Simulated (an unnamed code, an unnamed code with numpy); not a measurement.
# SnBr2: photoexcited carriers and the lattice, part 2 of 2

What does a dense electron–hole plasma do to the lattice of SnBr2? The cell was relaxed beforehand at this level; its volume lies 2.5 % under that of the starting entry.

unnamed code; DFT PBEsol, scalar-relativistic, plane waves, PAW.

So far. Step 3 (Self-consistent run, excited electrons 0 e/cell): At this level the gap is 1.79 eV on the k-mesh of the self-consistent run, which can miss the band edges. The relaxed cell has a = 4.285, c = 6.534 Å (conventional setting).

**6. Phonons, excited electrons 0.06 e/cell**

input.yaml

```yaml
crystal:
  lattice:
    - [4.2847751689, 0.0, 0.0]
    - [-2.1423875845, 3.7107241457, 0.0]
    - [0.0, 0.0, 6.5335415612]
  atoms:
    - { symbol: Sn, position: [0.0, 0.0, 0.5] }
    - { symbol: Br, position: [0.6666666667, 0.3333333333, 0.2457249964] }
    - { symbol: Br, position: [0.3333333333, 0.6666666667, 0.7542750036] }
kpoints:
  mp_grid: { grid: [9, 9, 6] }
hamiltonian:
  xc: pbesol
scf:
  occupations: { method: fermi_dirac, width: 0.05, conduction_electrons: 0.06 }
  n_extra_bands: 9
output:
  eigenvalues: true
phonons:
  method: fd
  supercell: [1, 1, 1]
```

Run with:

```bash
> dft run input.yaml --threads 4 --pin off --max-ram 8192MiB --backend cpu --events-out ev --progress --plain --runs-dir out
```

Numbers of over 12 decimals in the logs are rounded to 6 here.

What it wrote:

```text
[...]
Crystal: 3 atoms, lattice volume = 103.881 Å³
Basis set: ecut = 420 eV, 1995 PW (Γ), exchange–correlation on 60×60×90 points (8 copies of the dense FFT grid, shifted against one another)
Bands: 24, of which v1, the nominal top of the filled ones, is band 14 counted from 1 (13 counted from 0)
Symmetry: 12 space group operations
k-points: 62 of 486
[...]
k-point 2: bands = [... 10 lower, 1.4735, 1.6748, 1.6748, 3.0412, 5.2949, 6.8652, 6.8652, 10.5997, ... 6 higher]
  k-point 61: bands = [... 10 lower, 0.1442, 1.7801, 1.7801, 3.4161, 6.8866, 6.8866, 7.7673, 11.1103, ... 6 higher]
[...]
ASR residual: 3.521e-4 → 0.000e0 eV/Å²; symmetrization residual: 7.302e-5 eV/Å²
  largest component of a force at the reference: 6.0e-2 eV/Å
  ASR residual per site (eV/Å²): 3.52e-4 1.19e-4 1.19e-4
  Γ frequencies (cm⁻¹): 0.00 0.00 0.00 63.11 63.11 93.54 93.54 112.85 151.99
[...]
[key lines of the parts left out:]
SCF converged after 9 iterations
Free energy (F): -11424.797088 eV
Fermi energy:    4.483705 (holes 3.352457, electrons 5.614953) eV
```

It took 21 s on 4 threads of Arm Neoverse V1, shared host; peak memory 0.62 GiB; 83 s of CPU time.

**7. Self-consistent run, excited carriers**

input.yaml, the sections that differ from step 6:

```yaml
scf:
  occupations: { method: fermi_dirac, width: 0.05, conduction_electrons: 0.18 }
  n_extra_bands: 9
output:
  forces: true
  stress: true
  eigenvalues: true
  populations: true
# crystal, kpoints, hamiltonian: as in step 6
# phonons: removed
```

What it wrote:

```text
[...]
Crystal: 3 atoms, lattice volume = 103.881 Å³
Basis set: ecut = 420 eV, 1995 PW (Γ), exchange–correlation on 60×60×90 points (8 copies of the dense FFT grid, shifted against one another)
Bands: 24, of which v1, the nominal top of the filled ones, is band 14 counted from 1 (13 counted from 0)
Symmetry: 12 space group operations
[...]
k-points: 62 of 486
[...]
k-point 2: bands = [... 10 lower, 1.4330, 1.6308, 1.6308, 3.0099, 5.3040, 6.8639, 6.8639, 10.5705, ... 6 higher]
  k-point 61: bands = [... 10 lower, 0.1174, 1.7314, 1.7314, 3.3835, 6.8693, 6.8693, 7.7734, 11.0831, ... 6 higher]
--- Löwdin populations: 3 sites ---
  site symbol       q [e]
     0     Sn     13.5740
     1     Br      7.1681
     2     Br      7.1681
  spilling = 0.003208 (of n_electrons = 28.000000)
[key lines of the parts left out:]
SCF converged after 9 iterations
Free energy (F): -11424.503156 eV
Fermi energy:    4.561232 (holes 3.248547, electrons 5.873918) eV
P = ⅓ Tr σ = -0.3884 GPa (-3.884 kbar)
```

Elapsed: 3.3 s, on 4 threads; peak memory 0.44 GiB.

Forces of up to 0.17 eV/Å remain, so this geometry is not at rest at this level.

**8. Phonons, excited electrons 0.18 e/cell**

Edit input.yaml of step 7 so:

```diff
@@ -17,5 +17,5 @@
 output:
-  forces: true
-  stress: true
   eigenvalues: true
-  populations: true
+phonons:
+  method: fd
+  supercell: [1, 1, 1]
```

What it wrote:

```text
[...]
Crystal: 3 atoms, lattice volume = 103.881 Å³
Basis set: ecut = 420 eV, 1995 PW (Γ), exchange–correlation on 60×60×90 points (8 copies of the dense FFT grid, shifted against one another)
Bands: 24, of which v1, the nominal top of the filled ones, is band 14 counted from 1 (13 counted from 0)
Symmetry: 12 space group operations
k-points: 62 of 486
[...]
k-point 2: bands = [... 10 lower, 1.4330, 1.6308, 1.6308, 3.0099, 5.3039, 6.8639, 6.8639, 10.5705, ... 6 higher]
  k-point 61: bands = [... 10 lower, 0.1174, 1.7314, 1.7314, 3.3835, 6.8693, 6.8693, 7.7734, 11.0831, ... 6 higher]
[...]
ASR residual: 1.608e-4 → 0.000e0 eV/Å²; symmetrization residual: 1.214e-4 eV/Å²
  largest component of a force at the reference: 1.7e-1 eV/Å
  ASR residual per site (eV/Å²): 1.61e-4 1.43e-4 1.43e-4
  Γ frequencies (cm⁻¹): 0.00 0.00 0.00 66.56 66.56 87.30 87.30 104.30 151.34
[...]
[key lines of the parts left out:]
SCF converged after 10 iterations
Free energy (F): -11424.503156 eV
Fermi energy:    4.561222 (holes 3.248533, electrons 5.873911) eV
```

Run time: 24 s. Hardware: 4 threads; peak memory 0.62 GiB; 93 s of CPU time.

**9. Self-consistent run, excited carriers**

input.yaml, the sections that differ from step 8:

```yaml
scf:
  occupations: { method: fermi_dirac, width: 0.05, conduction_electrons: 0.45 }
  n_extra_bands: 9
output:
  forces: true
  stress: true
  eigenvalues: true
  populations: true
# crystal, kpoints, hamiltonian: as in step 8
# phonons: removed
```

What it wrote:

```text
[...]
Crystal: 3 atoms, lattice volume = 103.881 Å³
Basis set: ecut = 420 eV, 1995 PW (Γ), exchange–correlation on 60×60×90 points (8 copies of the dense FFT grid, shifted against one another)
Bands: 24, of which v1, the nominal top of the filled ones, is band 14 counted from 1 (13 counted from 0)
Symmetry: 12 space group operations
[...]
k-points: 62 of 486
[...]
k-point 2: bands = [... 10 lower, 1.3459, 1.5373, 1.5373, 2.9471, 5.3090, 6.8663, 6.8663, 10.5058, ... 6 higher]
  k-point 61: bands = [... 10 lower, 0.0534, 1.6334, 1.6334, 3.3128, 6.8396, 6.8396, 7.7684, 11.0112, ... 6 higher]
--- Löwdin populations: 3 sites ---
  site symbol       q [e]
     0     Sn     13.6637
     1     Br      7.1216
     2     Br      7.1216
  spilling = 0.003322 (of n_electrons = 28.000000)
[key lines of the parts left out:]
SCF converged after 9 iterations
Free energy (F): -11423.728769 eV
Fermi energy:    4.622761 (holes 3.103894, electrons 6.141629) eV
P = ⅓ Tr σ = -0.8090 GPa (-8.090 kbar)
```

The job ended after 3.1 s (4 threads; peak memory 0.44 GiB; 12 s of CPU time).

**10. Phonons, excited electrons 0.45 e/cell**

Edit input.yaml of step 9 so:

```diff
@@ -17,5 +17,5 @@
 output:
-  forces: true
-  stress: true
   eigenvalues: true
-  populations: true
+phonons:
+  method: fd
+  supercell: [1, 1, 1]
```

What it wrote:

```text
[...]
Crystal: 3 atoms, lattice volume = 103.881 Å³
Basis set: ecut = 420 eV, 1995 PW (Γ), exchange–correlation on 60×60×90 points (8 copies of the dense FFT grid, shifted against one another)
Bands: 24, of which v1, the nominal top of the filled ones, is band 14 counted from 1 (13 counted from 0)
Symmetry: 12 space group operations
k-points: 62 of 486
[...]
Γ frequencies (cm⁻¹): 0.00 0.00 0.00 56.20 56.20 74.65 74.65 79.20 138.40
[...]
zero-point energy: 0.035660 eV/cell   skipped modes (ω ≤ 0): 27, of them read as no rigid motion or as one in doubt: 24 (5.502e-2 modes/cell left out, lowest -33.61 cm⁻¹)   left out of the sums: 6.23e-3 of the cell's modes: C_V's classical limit lies that fraction below 3 k_B per atom; for a crystal, a wire or a layer, F and S can be off by more, and a phonons.interpolated_qmesh denser along its periods is the remedy for the sampling
[key lines of the parts left out:]
SCF converged after 12 iterations
Free energy (F): -11423.728769 eV
Fermi energy:    4.622662 (holes 3.103780, electrons 6.141544) eV
```

The job ended after 25 s (4 threads; peak memory 0.61 GiB; 97 s of CPU time).

**11. The series**

This step: DFT PBEsol, scalar-relativistic, plane waves, PAW (unnamed code with numpy post-processing).

At the cell of the ground state; adiabatic phonons, no LO-TO term. Series, by row:

```tsv
x electrons a cell held in the conduction bands (e/cell)	carriers (cm^-3)	pressure change (GPa)	gap between the band sets (eV)	Fermi level - valence top (eV)	largest force component (eV/Å)	highest Γ mode (cm⁻¹)	lowest optical Γ mode (cm⁻¹)	lowest mode off Γ (cm⁻¹)
0	0	0	1.785	-	5.00e-4	151.3	61.3	-
0.06	5.78e20	-0.144	1.807	-	0.0596	152	63.1	-
0.18	1.73e21	-0.388	1.849	-	0.1683	151.3	66.6	-
0.45	4.33e21	-0.809	1.924	-	0.2715	138.4	56.2	-
```

The frequency by x electrons a cell held in the conduction bands:

```tsv
x electrons a cell held in the conduction bands (e/cell)	highest Γ mode (cm⁻¹)	lowest optical Γ mode (cm⁻¹)
0.000	151	61.3
0.060	152	63.1
0.180	151	66.6
0.450	138	56.2
```

**12. What came out**

| Property | Result |
| --- | --- |
| x electrons a cell held in the conduction bands (e/cell), first and last | 0 and 0.45 |
| carriers (cm^-3), first and last | 0 and 4.33e21 |
| pressure change (GPa), first and last | 0 and -0.809 |
| gap between the band sets (eV), first and last | 1.785 and 1.924 |
| largest force component (eV/Å), first and last | 5.00e-4 and 0.2715 |
| highest Γ mode (cm⁻¹), first and last | 151.3 and 138.4 |
| lowest optical Γ mode (cm⁻¹), first and last | 61.3 and 56.2 |

With 0.45 excited electrons a cell the highest zone-centre frequency falls by 8.5 %. The highest zone-centre frequency goes from 151 to 138 cm⁻¹ at the last point. At the last point the carriers lower the mean pressure on the clamped cell by 0.8 GPa. Frequencies are ranked by size, not followed by pattern, so where modes cross a single mode can soften far more than these figures show. In the members of the series only the zone centre was solved for the phonons. The ions stay at their ground-state places. The gap column is the Kohn–Sham value and leaves out the change in screened exchange among the carriers. Electrons and holes keep separate Fermi levels, as after a light pulse and before recombination. Spin–orbit coupling is left out, which can shift and split bands of the heavier elements. If the crystal is layered, the relaxed spacing and all that follows from it lack the dispersion forces that bind the layers.

[Launcher and loader lines and one remark on files are left out of these logs.]

[Logs are printed without paths, hosts, clocks, repeated set-up lines and the standing remarks that a program may print on its own settings, such as how far it seeks lower states.]

[Hosts, paths, dates, database ids (printed as entryN), source tags and the programs' standing remarks are cut or masked in the printed files.]
